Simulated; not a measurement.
# ZnS (F-43m): S_i (4-fold void), q = −2

Wanted: the geometry of S_i (4-fold void) at charge −2 in ZnS (F-43m), and the states that it brings. We take a cell of 54 host atoms with 1 S put in.

Method: plane-wave PAW DFT, r2SCAN; relaxation and single points of a defect supercell at fixed charge in a uniform background.

### Step 1. Set-up

The cell holds 55 atoms: 27 Zn and 28 S. Its edges and angles: a = 11.435 Å, b = 11.435 Å, c = 11.435 Å, α = 60.0°, β = 60.0°, γ = 60.0°. It derives from ZnS (space group F-43m). Nearest the centre at fractional (0.083, 0.750, 0.750): S55 at 0.00 Å, Zn17 at 2.33 Å, Zn13 at 2.33 Å, Zn5 at 2.33 Å, Zn35 at 2.33 Å, S52 at 2.70 Å, S48 at 2.70 Å, S54 at 2.70 Å. The cell carries charge −2.

Screening for the image-charge correction: ε∞ = 6.09, ε0 = 9.21, computed on the host (DFPT, PBEsol, on the r2SCAN cell), and a cell off the functional's own equilibrium shifts the ionic part.

The cell's shortest repeat is 11.4 Å.

### Step 2. Relaxing the atoms, r2SCAN

Each atom starts 0.05 Å or so off its site in a random direction: a symmetric start keeps its symmetry, and would miss off-centre moves and Jahn–Teller distortions. Forces are taken at one point at (¼, ¼, ¼). The cell holds 2 electrons more than the neutral one, with a uniform background that keeps it neutral on the whole.

Input file qm2.relax/input.yaml:

```yaml
crystal:
  lattice:
    - [0.0, 8.08548368, 8.08548368]
    - [8.08548368, 0.0, 8.08548368]
    - [8.08548368, 8.08548368, 0.0]
  atoms:
    - { symbol: Zn, position: [0.0, 0.0, 0.0] }
    - { symbol: S, position: [0.25, 0.25, 0.25] }
    - { symbol: Zn, position: [0.0, 0.0, 0.33333333] }
    - { symbol: S, position: [0.25, 0.25, 0.58333333] }
    - { symbol: Zn, position: [0.0, 0.0, 0.66666667] }
    - { symbol: S, position: [0.25, 0.25, 0.91666667] }
    - { symbol: Zn, position: [0.0, 0.33333333, 0.0] }
    - { symbol: S, position: [0.25, 0.58333333, 0.25] }
    - { symbol: Zn, position: [0.0, 0.33333333, 0.33333333] }
    - { symbol: S, position: [0.25, 0.58333333, 0.58333333] }
    - { symbol: Zn, position: [0.0, 0.33333333, 0.66666667] }
    - { symbol: S, position: [0.25, 0.58333333, 0.91666667] }
    - { symbol: Zn, position: [0.0, 0.66666667, 0.0] }
    - { symbol: S, position: [0.25, 0.91666667, 0.25] }
    - { symbol: Zn, position: [0.0, 0.66666667, 0.33333333] }
    - { symbol: S, position: [0.25, 0.91666667, 0.58333333] }
    - { symbol: Zn, position: [0.0, 0.66666667, 0.66666667] }
    - { symbol: S, position: [0.25, 0.91666667, 0.91666667] }
    - { symbol: Zn, position: [0.33333333, 0.0, 0.0] }
    - { symbol: S, position: [0.58333333, 0.25, 0.25] }
    - { symbol: Zn, position: [0.33333333, 0.0, 0.33333333] }
    - { symbol: S, position: [0.58333333, 0.25, 0.58333333] }
    - { symbol: Zn, position: [0.33333333, 0.0, 0.66666667] }
    - { symbol: S, position: [0.58333333, 0.25, 0.91666667] }
    - { symbol: Zn, position: [0.33333333, 0.33333333, 0.0] }
    - { symbol: S, position: [0.58333333, 0.58333333, 0.25] }
    - { symbol: Zn, position: [0.33333333, 0.33333333, 0.33333333] }
    - { symbol: S, position: [0.58333333, 0.58333333, 0.58333333] }
    - { symbol: Zn, position: [0.33333333, 0.33333333, 0.66666667] }
    - { symbol: S, position: [0.58333333, 0.58333333, 0.91666667] }
    - { symbol: Zn, position: [0.33333333, 0.66666667, 0.0] }
    - { symbol: S, position: [0.58333333, 0.91666667, 0.25] }
    - { symbol: Zn, position: [0.33333333, 0.66666667, 0.33333333] }
    - { symbol: S, position: [0.58333333, 0.91666667, 0.58333333] }
    - { symbol: Zn, position: [0.33333333, 0.66666667, 0.66666667] }
    - { symbol: S, position: [0.58333333, 0.91666667, 0.91666667] }
    - { symbol: Zn, position: [0.66666667, 0.0, 0.0] }
    - { symbol: S, position: [0.91666667, 0.25, 0.25] }
    - { symbol: Zn, position: [0.66666667, 0.0, 0.33333333] }
    - { symbol: S, position: [0.91666667, 0.25, 0.58333333] }
    - { symbol: Zn, position: [0.66666667, 0.0, 0.66666667] }
    - { symbol: S, position: [0.91666667, 0.25, 0.91666667] }
    - { symbol: Zn, position: [0.66666667, 0.33333333, 0.0] }
    - { symbol: S, position: [0.91666667, 0.58333333, 0.25] }
    - { symbol: Zn, position: [0.66666667, 0.33333333, 0.33333333] }
    - { symbol: S, position: [0.91666667, 0.58333333, 0.58333333] }
    - { symbol: Zn, position: [0.66666667, 0.33333333, 0.66666667] }
    - { symbol: S, position: [0.91666667, 0.58333333, 0.91666667] }
    - { symbol: Zn, position: [0.66666667, 0.66666667, 0.0] }
    - { symbol: S, position: [0.91666667, 0.91666667, 0.25] }
    - { symbol: Zn, position: [0.66666667, 0.66666667, 0.33333333] }
    - { symbol: S, position: [0.91666667, 0.91666667, 0.58333333] }
    - { symbol: Zn, position: [0.66666667, 0.66666667, 0.66666667] }
    - { symbol: S, position: [0.91666667, 0.91666667, 0.91666667] }
    - { symbol: S, position: [0.083333, 0.75, 0.75] }
  host:
    repeats: [3, 3, 3]
    atoms:
      - { symbol: Zn, position: [0.0, 0.0, 0.0] }
      - { symbol: S, position: [0.75, 0.75, 0.75] }
total_charge: -2
basis:
  ecutwfc: 500
  xc_grid: 2
hamiltonian:
  xc: r2scan
  pseudopotentials: { kind: paw, paw: { folder: soft_1 } }
kpoints:
  mp_grid: { grid: [1, 1, 1], shift: [0.25, 0.25, 0.25] }
scf:
  occupations: { method: fixed }
  max_iter: 60
output:
  forces: true
  charged_corrections:
    epsilon: 6.09
    static_epsilon: 9.21
    defect_position: [0.083333, 0.75, 0.75]
relax:
  f_tol: 0.02
  max_steps: 80
  random_displacement: { amplitude: 0.05, seed: 9226 }
checkpoint:
  write: "../qm2.relax.run"
  compress: false
  write_wavefunctions: true
  write_every: 100000
```

Run with:

```bash
> dft run input.yaml --threads 8 --pin off --max-ram 15073MiB --backend cpu --events-out ev --progress --plain --runs-dir out
```

Numbers of over 12 decimals in the logs are rounded to 6 here.

The program printed:

```text
[... repeated set-up lines and file paths are left out, and long positions are rounded to six places ...]
Engine: dft, aarch64-unknown-linux-gnu
Pseudopotentials: kind: paw
Pseudopotential: Zn, paw, valence charge 12, recommended cutoff 500 eV (meta_gga), soft_1/Zn.paw
Pseudopotential: S, paw, valence charge 6, recommended cutoff 500 eV (meta_gga), soft_1/S.paw
Functional definition: r2SCAN
  parameter k0 = 0.174
  parameter k1 = 0.065
  parameter a1 = 4.9479
  exchange = r2scan_x(k0 = k0, k1 = k1, a1 = a1)
  correlation = r2scan_c
Crystal: 55 atoms, lattice volume = 1057.178 Å³
Basis set: ecut = 500 eV, 26813 PW (Γ), exchange–correlation on 180×180×180 points (8 copies of the dense FFT grid, shifted against one another)
Bands: 302, of which v1, the nominal top of the filled ones, is band 247 counted from 1 (246 counted from 0)
Symmetry: 1 space group operations
k-points: 1
Non-local potential: Zn, projectors of the file, l = 0: 2, l = 1: 2, l = 2: 3, l = 3: 1
Non-local potential: S, projectors of the file, l = 0: 2, l = 1: 2, l = 2: 1
PAW form: soft (Blöchl's): semilocal exchange-correlation on the pseudo side does not see the compensation charge
PAW frozen core: Zn, regenerated for the run's functional (the file was generated under x = pbe(κ = 0.804, μ = 0.219515), c = pbe(β = 0.066725))
PAW frozen core: S, regenerated for the run's functional (the file was generated under x = pbe(κ = 0.804, μ = 0.219515), c = pbe(β = 0.066725))
PAW one-centre angular grid: Zn, 590 points (default); XC on 160 Gauss nodes
PAW one-centre angular grid: S, 302 points (default); XC on 160 Gauss nodes
Initial density: superposition of atomic densities (chi_scale 0.1, normalization cell, long waves kept (reshape's long-wave potential 0.16 eV rms))
Initial wavefunctions: pseudopotential atomic-orbital guess
Functional: x = r2scan, c = r2scan; τ floored in thin density (d = 2e-4 eV/Å³)
iter 1 solved again at ethr=2.29e-3 eV; its pass at ethr=3.10e-3 eV (dr2=1.13e1 eV) is discarded
SCF iter   1: F=—  HF=-115183.811215 eV  |F-HF|=—  |Δ(HF+E_count)|=         —  Δρ=4.03e-2  dr2=1.14e1  dr2_τ=5.40e-1  ethr=2.29e-3  ⟨swp⟩=1.0  Hψ=1444  notcnv=0  defer=49
preconditioner: auto → Resta (q_TF=auto, 2.403 Å⁻¹)  ε∞=5.7  [insulator: Δε(μ)=1.365 eV  Ē_g=11.668 eV  n_scr=258 (ndim 8)  ℏωp=25.4 eV  f_vac=0.000  ε∞_Penn≈5.7]
SCF iter   2: F=—  HF=-115184.115879 eV  |F-HF|=—  |Δ(HF+E_count)|=   3.05e-1  Δρ=1.91e-2  dr2=3.17e0  dr2_τ=3.09e-2  ethr=2.29e-3  ⟨swp⟩=3.0  Hψ=498  notcnv=0  defer=52
SCF iter   3: F=—  HF=-115184.634492 eV  |F-HF|=—  |Δ(HF+E_count)|=   5.19e-1  Δρ=1.29e-2  dr2=9.60e-1  dr2_τ=1.26e-2  ethr=6.43e-4  ⟨swp⟩=2.0  Hψ=557  notcnv=0  defer=52
SCF iter   4: F=—  HF=-115184.343546 eV  |F-HF|=—  |Δ(HF+E_count)|=   2.91e-1  Δρ=2.43e-3  dr2=5.33e-2  dr2_τ=1.21e-3  ethr=1.94e-4  ⟨swp⟩=2.0  Hψ=476  notcnv=0  defer=53
SCF iter   5: F=—  HF=-115184.356576 eV  |F-HF|=—  |Δ(HF+E_count)|=   1.30e-2  Δρ=6.07e-4  dr2=4.14e-3  dr2_τ=1.63e-4  ethr=1.08e-5  ⟨swp⟩=3.0  Hψ=553  notcnv=0  defer=53
SCF iter   6: F=—  HF=-115184.358861 eV  |F-HF|=—  |Δ(HF+E_count)|=   2.29e-3  Δρ=3.74e-4  dr2=8.80e-4  dr2_τ=1.31e-5  ethr=8.38e-7  ⟨swp⟩=2.0  Hψ=504  notcnv=0  defer=53
SCF iter   7: F=—  HF=-115184.358526 eV  |F-HF|=—  |Δ(HF+E_count)|=   3.36e-4  Δρ=1.22e-4  dr2=1.19e-4  dr2_τ=1.92e-6  ethr=1.78e-7  ⟨swp⟩=2.0  Hψ=475  notcnv=0  defer=53
SCF iter   8: F=—  HF=-115184.358557 eV  |F-HF|=—  |Δ(HF+E_count)|=   3.11e-5  Δρ=4.31e-5  dr2=2.38e-5  dr2_τ=1.03e-6  ethr=2.40e-8  ⟨swp⟩=2.0  Hψ=475  notcnv=0  defer=53
SCF iter   9: F=-115184.358557 eV  HF=-115184.358558 eV  |F-HF|=6.53e-7  |Δ(HF+E_count)|=   1.04e-6  Δρ=1.30e-5  dr2=1.73e-6  dr2_τ=1.25e-7  ethr=2.02e-9  ⟨swp⟩=5.0  Hψ=1161  notcnv=0
SCF 1 converged in 9 iterations: F = -115184.358557 eV  dr2 = 1.73e-6
  greatest PAW one-centre occupation: 0.986 electrons in one spin orbital (limit 2), on the Zn atom at site 12 (counted from 0), in its partial waves of l = 2
relax step   1: F+E_penalty+E_count = -115184.35855712 eV  Δ(F+E_penalty+E_count) = +0.000e0 eV  max|allowed force component| = 3.806e0 eV/Å  Δτ_max = 0.0000 Å  (9 SCF iters, dr2 threshold 1.00e-5 eV, accepted)
[... the SCF cycles and remarks between the steps are left out from here to the last step ...]
relax step   2: F+E_penalty+E_count = -115187.04807243 eV  Δ(F+E_penalty+E_count) = -2.690e0 eV  max|allowed force component| = 1.681e0 eV/Å  Δτ_max = 0.1996 Å  (6 SCF iters, dr2 threshold 1.00e-4 eV, accepted)
relax step   3: F+E_penalty+E_count = -115187.67313544 eV  Δ(F+E_penalty+E_count) = -6.251e-1 eV  max|allowed force component| = 3.477e-1 eV/Å  Δτ_max = 0.2000 Å  (6 SCF iters, dr2 threshold 1.00e-4 eV, accepted)
relax step   4: F+E_penalty+E_count = -115187.71664182 eV  Δ(F+E_penalty+E_count) = -4.351e-2 eV  max|allowed force component| = 4.935e-2 eV/Å  Δτ_max = 0.1004 Å  (6 SCF iters, dr2 threshold 7.56e-6 eV, accepted)
relax step   5: F+E_penalty+E_count = -115187.70097687 eV  Δ(F+E_penalty+E_count) = +1.566e-2 eV  max|allowed force component| = 7.625e-2 eV/Å  Δτ_max = 0.0590 Å  (9 SCF iters, rejected (line search))
SCF iter   1: F=—  HF=-115187.604738 eV  |F-HF|=—  |Δ(HF+E_count)|=         —  Δρ=2.06e-3  dr2=2.47e-2  dr2_τ=1.39e-1  ethr=5.15e-5  ⟨swp⟩=8.0  Hψ=935  notcnv=0  defer=53
SCF iter   2: F=—  HF=-115187.717115 eV  |F-HF|=—  |Δ(HF+E_count)|=   1.12e-1  Δρ=1.22e-3  dr2=7.89e-3  dr2_τ=2.03e-4  ethr=5.00e-6  ⟨swp⟩=4.0  Hψ=657  notcnv=0  defer=53
SCF iter   3: F=—  HF=-115187.719505 eV  |F-HF|=—  |Δ(HF+E_count)|=   2.39e-3  Δρ=3.74e-4  dr2=9.94e-4  dr2_τ=3.49e-5  ethr=1.60e-6  ⟨swp⟩=2.0  Hψ=475  notcnv=0  defer=53
SCF iter   4: F=—  HF=-115187.719937 eV  |F-HF|=—  |Δ(HF+E_count)|=   4.32e-4  Δρ=1.44e-4  dr2=1.28e-4  dr2_τ=1.90e-6  ethr=2.01e-7  ⟨swp⟩=2.0  Hψ=500  notcnv=0  defer=53
SCF iter   5: F=—  HF=-115187.719906 eV  |F-HF|=—  |Δ(HF+E_count)|=   3.10e-5  Δρ=5.36e-5  dr2=2.37e-5  dr2_τ=4.14e-7  ethr=2.59e-8  ⟨swp⟩=2.0  Hψ=472  notcnv=0  defer=52
SCF iter   6: F=—  HF=-115187.720563 eV  |F-HF|=—  |Δ(HF+E_count)|=   6.57e-4  Δρ=1.20e-5  dr2=1.88e-6  dr2_τ=5.73e-8  ethr=4.80e-9  ⟨swp⟩=2.0  Hψ=492  notcnv=0  defer=49
SCF iter   7: F=—  HF=-115187.720564 eV  |F-HF|=—  |Δ(HF+E_count)|=   8.45e-7  Δρ=5.11e-6  dr2=2.07e-7  dr2_τ=3.27e-9  ethr=3.80e-10  ⟨swp⟩=2.0  Hψ=500  notcnv=0  defer=49
SCF iter   8: F=—  HF=-115187.720564 eV  |F-HF|=—  |Δ(HF+E_count)|=   5.60e-8  Δρ=4.74e-6  dr2=1.30e-7  dr2_τ=1.41e-9  ethr=2.02e-11  ⟨swp⟩=5.0  Hψ=1261  notcnv=0
SCF iter   9: F=-115187.720564 eV  HF=-115187.720564 eV  |F-HF|=4.63e-9  |Δ(HF+E_count)|=   5.86e-8  Δρ=1.05e-6  dr2=9.91e-9  dr2_τ=1.01e-10  ethr=2.02e-11  ⟨swp⟩=5.0  Hψ=1033  notcnv=0
SCF 6 converged in 9 iterations: F = -115187.720564 eV  dr2 = 9.91e-9
relax step   6: F+E_penalty+E_count = -115187.72056413 eV  Δ(F+E_penalty+E_count) = -3.922e-3 eV  max|allowed force component| = 1.596e-2 eV/Å  Δτ_max = 0.0154 Å  (9 SCF iters, accepted)
NSCF: frozen V_eff on 1 k-points
the band table was solved once a step of the walk had ended and its energy, with any forces and stress, was formed, with the checks that follow a solve (1335 applications of the Hamiltonian). They found nothing against the state; [...]
iter 1 solved again at ethr=2.00e-12 eV; its pass at ethr=3.10e-3 eV (dr2=9.88e-9 eV) is discarded
SCF iter   1: F=—  HF=-115187.720564 eV  |F-HF|=—  |Δ(HF+E_count)|=         —  Δρ=1.05e-6  dr2=9.90e-9  dr2_τ=1.01e-10  ethr=2.00e-12  ⟨swp⟩=2.0  Hψ=1086  notcnv=0
SCF iter   2: F=-115187.720564 eV  HF=-115187.720564 eV  |F-HF|=2.18e-10  |Δ(HF+E_count)|=  6.26e-10  Δρ=4.48e-7  dr2=2.87e-9  dr2_τ=3.33e-11  ethr=2.00e-12  ⟨swp⟩=3.0  Hψ=773  notcnv=0
SCF 7 converged in 2 iterations: F = -115187.720564 eV  dr2 = 2.87e-9
NSCF: frozen V_eff on 1 k-points
the band table was solved once a step of the walk had ended and its energy, with any forces and stress, was formed, with the checks that follow a solve (919 applications of the Hamiltonian). They found nothing against the state; [...]
SCF converged after 2 iterations
Free energy (F): -115187.720564 eV
Harris-Foulkes:  -115187.720564 eV  (|F-HF|=2.18e-10)
Internal energy: -115187.720564 eV  (E = F + TS)
E sigma→0 (E₀):  -115187.720564 eV
Fermi energy:    6.962869 eV
--- Per-component energies (eV) ---
  E_band       = 66.764916
  E_kinetic    = 6964.675474
  E_local      = -61323.999400  (includes V_loc(G=0)·N_el)
  E_nonlocal   = 23289.725327
  E_hartree    = 23471.814733
  E_xc         = -4269.805686
  E_vxc        = -3922.765818  (∫ρ·V_xc dr)
  E_paw        = -69025.069031  (= ΣΔE_a)
  E_vpaw       = -12074.581790  (= ΣTr[D̂ρ^β])
  E_aug_tail   = 0.001900  (compensation charges beyond the density's cutoff)
  E_vtau       = 190.077614  (kinetic-family band-sum trace: ∫τ·v_τ [+ j·A + Jᵃ·Aᵃ] dr)
  E_ewald      = -34287.059756
  E_core_change = -8.004123  (= ΣΔE_core)
  E_smearing   = -0.000000  (= −TS)
  E_closure    = -0.000000  (closes the sum)
  E_deformation_potential = -24.269192  (in the stress; not in F)
  Σ components = -115187.720564   (vs F -115187.720564, Δ=0.00e0)
--- Forces (eV/Å), atoms counted from 1 ---
  atom   1  Zn    -0.00222083    -0.00014439     0.00169959
  atom   2  S      0.00312851     0.00450634     0.00338755
  [... 2 atoms left out ...]
  atom   5  Zn    -0.00193466     0.00023770    -0.00482960
  [... 4 atoms left out ...]
  atom  10  S     -0.00198773     0.00495822     0.00340762
  [... 2 atoms left out ...]
  atom  13  Zn     0.00075141    -0.00300675     0.00368205
  [... 2 atoms left out ...]
  atom  16  S      0.00299830     0.00044414     0.00953611
  atom  17  Zn    -0.00566726    -0.00532798    -0.00558078
  [... 17 atoms left out ...]
  atom  35  Zn     0.00399901    -0.00294915    -0.00478355
  [... 12 atoms left out ...]
  atom  48  S     -0.00048858     0.00632806    -0.01595917
  [... 3 atoms left out ...]
  atom  52  S      0.00415669    -0.00902156     0.00510283
  [... 1 atom left out ...]
  atom  54  S     -0.00244263     0.00270981     0.00361911
  atom  55  S      0.00529966     0.00730211     0.00511487
  max |Σ_I F_I| component: 9.76e-5 eV/Å
--- Charged-cell corrections in eV (Makov–Payne, q = -2.000 e, ε = 9.210) ---
  F (periodic)     = -115187.720564  (uncorrected; the corrections below are reported, never added to it)
  E_corr1          = +0.886569  (monopole, q²α_M/2εL)
  F Makov-Payne    = -115186.833995  (F + E_corr1; no measured alignment; for a localised charge, not one spread in a band: unchecked)
  no potential alignment in this run, which stands beside a crystal: run the host's input off dft write-host-input, and read the two finished runs by dft place-levels (neither reads a slab, a wire or a sheet, whose cell leaves a vacuum)
--- Band table (eV) ---
  k-point 0: bands = ["-8.0089", "-7.6124", "-7.4174", "-7.4140", [... 294 left out ...] "13.0949", "13.1638", "13.1644", "13.1981"]
--- Relaxed structure (6 steps of the walk, 5 accepted, 0 SCFs on fresh bases) ---
  F+E_penalty+E_count = -115187.72056413 eV   max|allowed force component| = 1.596e-2 eV/Å
  atoms:
    - { symbol: Zn, position: [-0.002957, 0.002324, 0.002777] }
    - { symbol: S, position: [0.247891, 0.250406, 0.250830] }
    [... 2 atoms left out ...]
    - { symbol: Zn, position: [0.001289, -0.007267, 0.668309] }
    [... 4 atoms left out ...]
    - { symbol: S, position: [0.268440, 0.565692, 0.566030] }
    [... 2 atoms left out ...]
    - { symbol: Zn, position: [0.001292, 0.667681, -0.006789] }
    [... 2 atoms left out ...]
    - { symbol: S, position: [0.267746, 0.934394, 0.562720] }
    - { symbol: Zn, position: [0.003691, 0.670334, 0.670707] }
    [... 17 atoms left out ...]
    - { symbol: Zn, position: [0.326203, 0.667725, 0.668249] }
    [... 12 atoms left out ...]
    - { symbol: S, position: [0.899021, 0.565859, 0.935451] }
    [... 3 atoms left out ...]
    - { symbol: S, position: [0.899046, 0.935047, 0.566243] }
    [... 1 atom left out ...]
    - { symbol: S, position: [0.895556, 0.934406, 0.934882] }
    - { symbol: S, position: [0.084527, 0.750963, 0.751484] }
```

The job ended after 2.2 min (8 threads of Arm Neoverse V2, shared host; peak memory 2.9 GiB; 14 min of CPU time).

Step by step:

| step | energy less that of the first step (eV) | largest force component (eV/Å) |
| --- | --- | --- |
| 1 | 0.0000 | 3.8056 |
| 2 | -2.6895 | 1.6806 |
| 3 | -3.3146 | 0.3477 |
| 4 | -3.3581 | 0.0494 |
| 5 | -3.3424 | 0.0762 |
| 6 | -3.3620 | 0.0160 |

Relaxation step 5 was tried and not accepted.

The atoms that moved most (Å, from the sites as typed, ahead of the random displacement, the mean shift of all atoms taken out):

| atom | dx | dy | dz | length |
| --- | --- | --- | --- | --- |
| S12 | -0.020 | 0.296 | -0.020 | 0.297 |
| S54 | 0.294 | -0.020 | -0.021 | 0.295 |
| S16 | -0.020 | -0.020 | 0.294 | 0.295 |
| S10 | -0.280 | 0.013 | 0.013 | 0.280 |
| S52 | 0.013 | -0.277 | 0.013 | 0.278 |
| S48 | 0.013 | 0.013 | -0.277 | 0.278 |
| Zn17 | 0.065 | 0.066 | 0.066 | 0.114 |
| Zn25 | -0.033 | 0.061 | -0.033 | 0.077 |

The largest force component ends at 0.0160 eV/Å, within the tolerance of 0.02 eV/Å. The energy fell by 3.36 eV, counted from the randomly displaced start.

Neighbours of S55 at the end:

| atom | distance (Å) |
| --- | --- |
| Zn35 | 2.257 |
| Zn13 | 2.257 |
| Zn5 | 2.258 |
| Zn17 | 2.262 |
| S16 | 2.965 |
| S12 | 2.967 |
| S54 | 2.967 |
| S48 | 2.997 |
| S52 | 2.997 |
| S10 | 2.998 |

[end of part 1 of 2]

[Logs are printed without paths, hosts, clocks, repeated set-up lines and the standing remarks that a program may print on its own settings, such as how far it seeks lower states.]

[Hosts, paths, dates, database ids (printed as entryN), source tags and the programs' standing remarks are cut or masked in the printed files.]

[A defect's name tells the site on which it was built; relaxed atoms can leave that site.]

[For some hosts the program warned that the k-mesh of the response run may be too coarse for force constants and the static dielectric constant; such warnings are not shown here.]
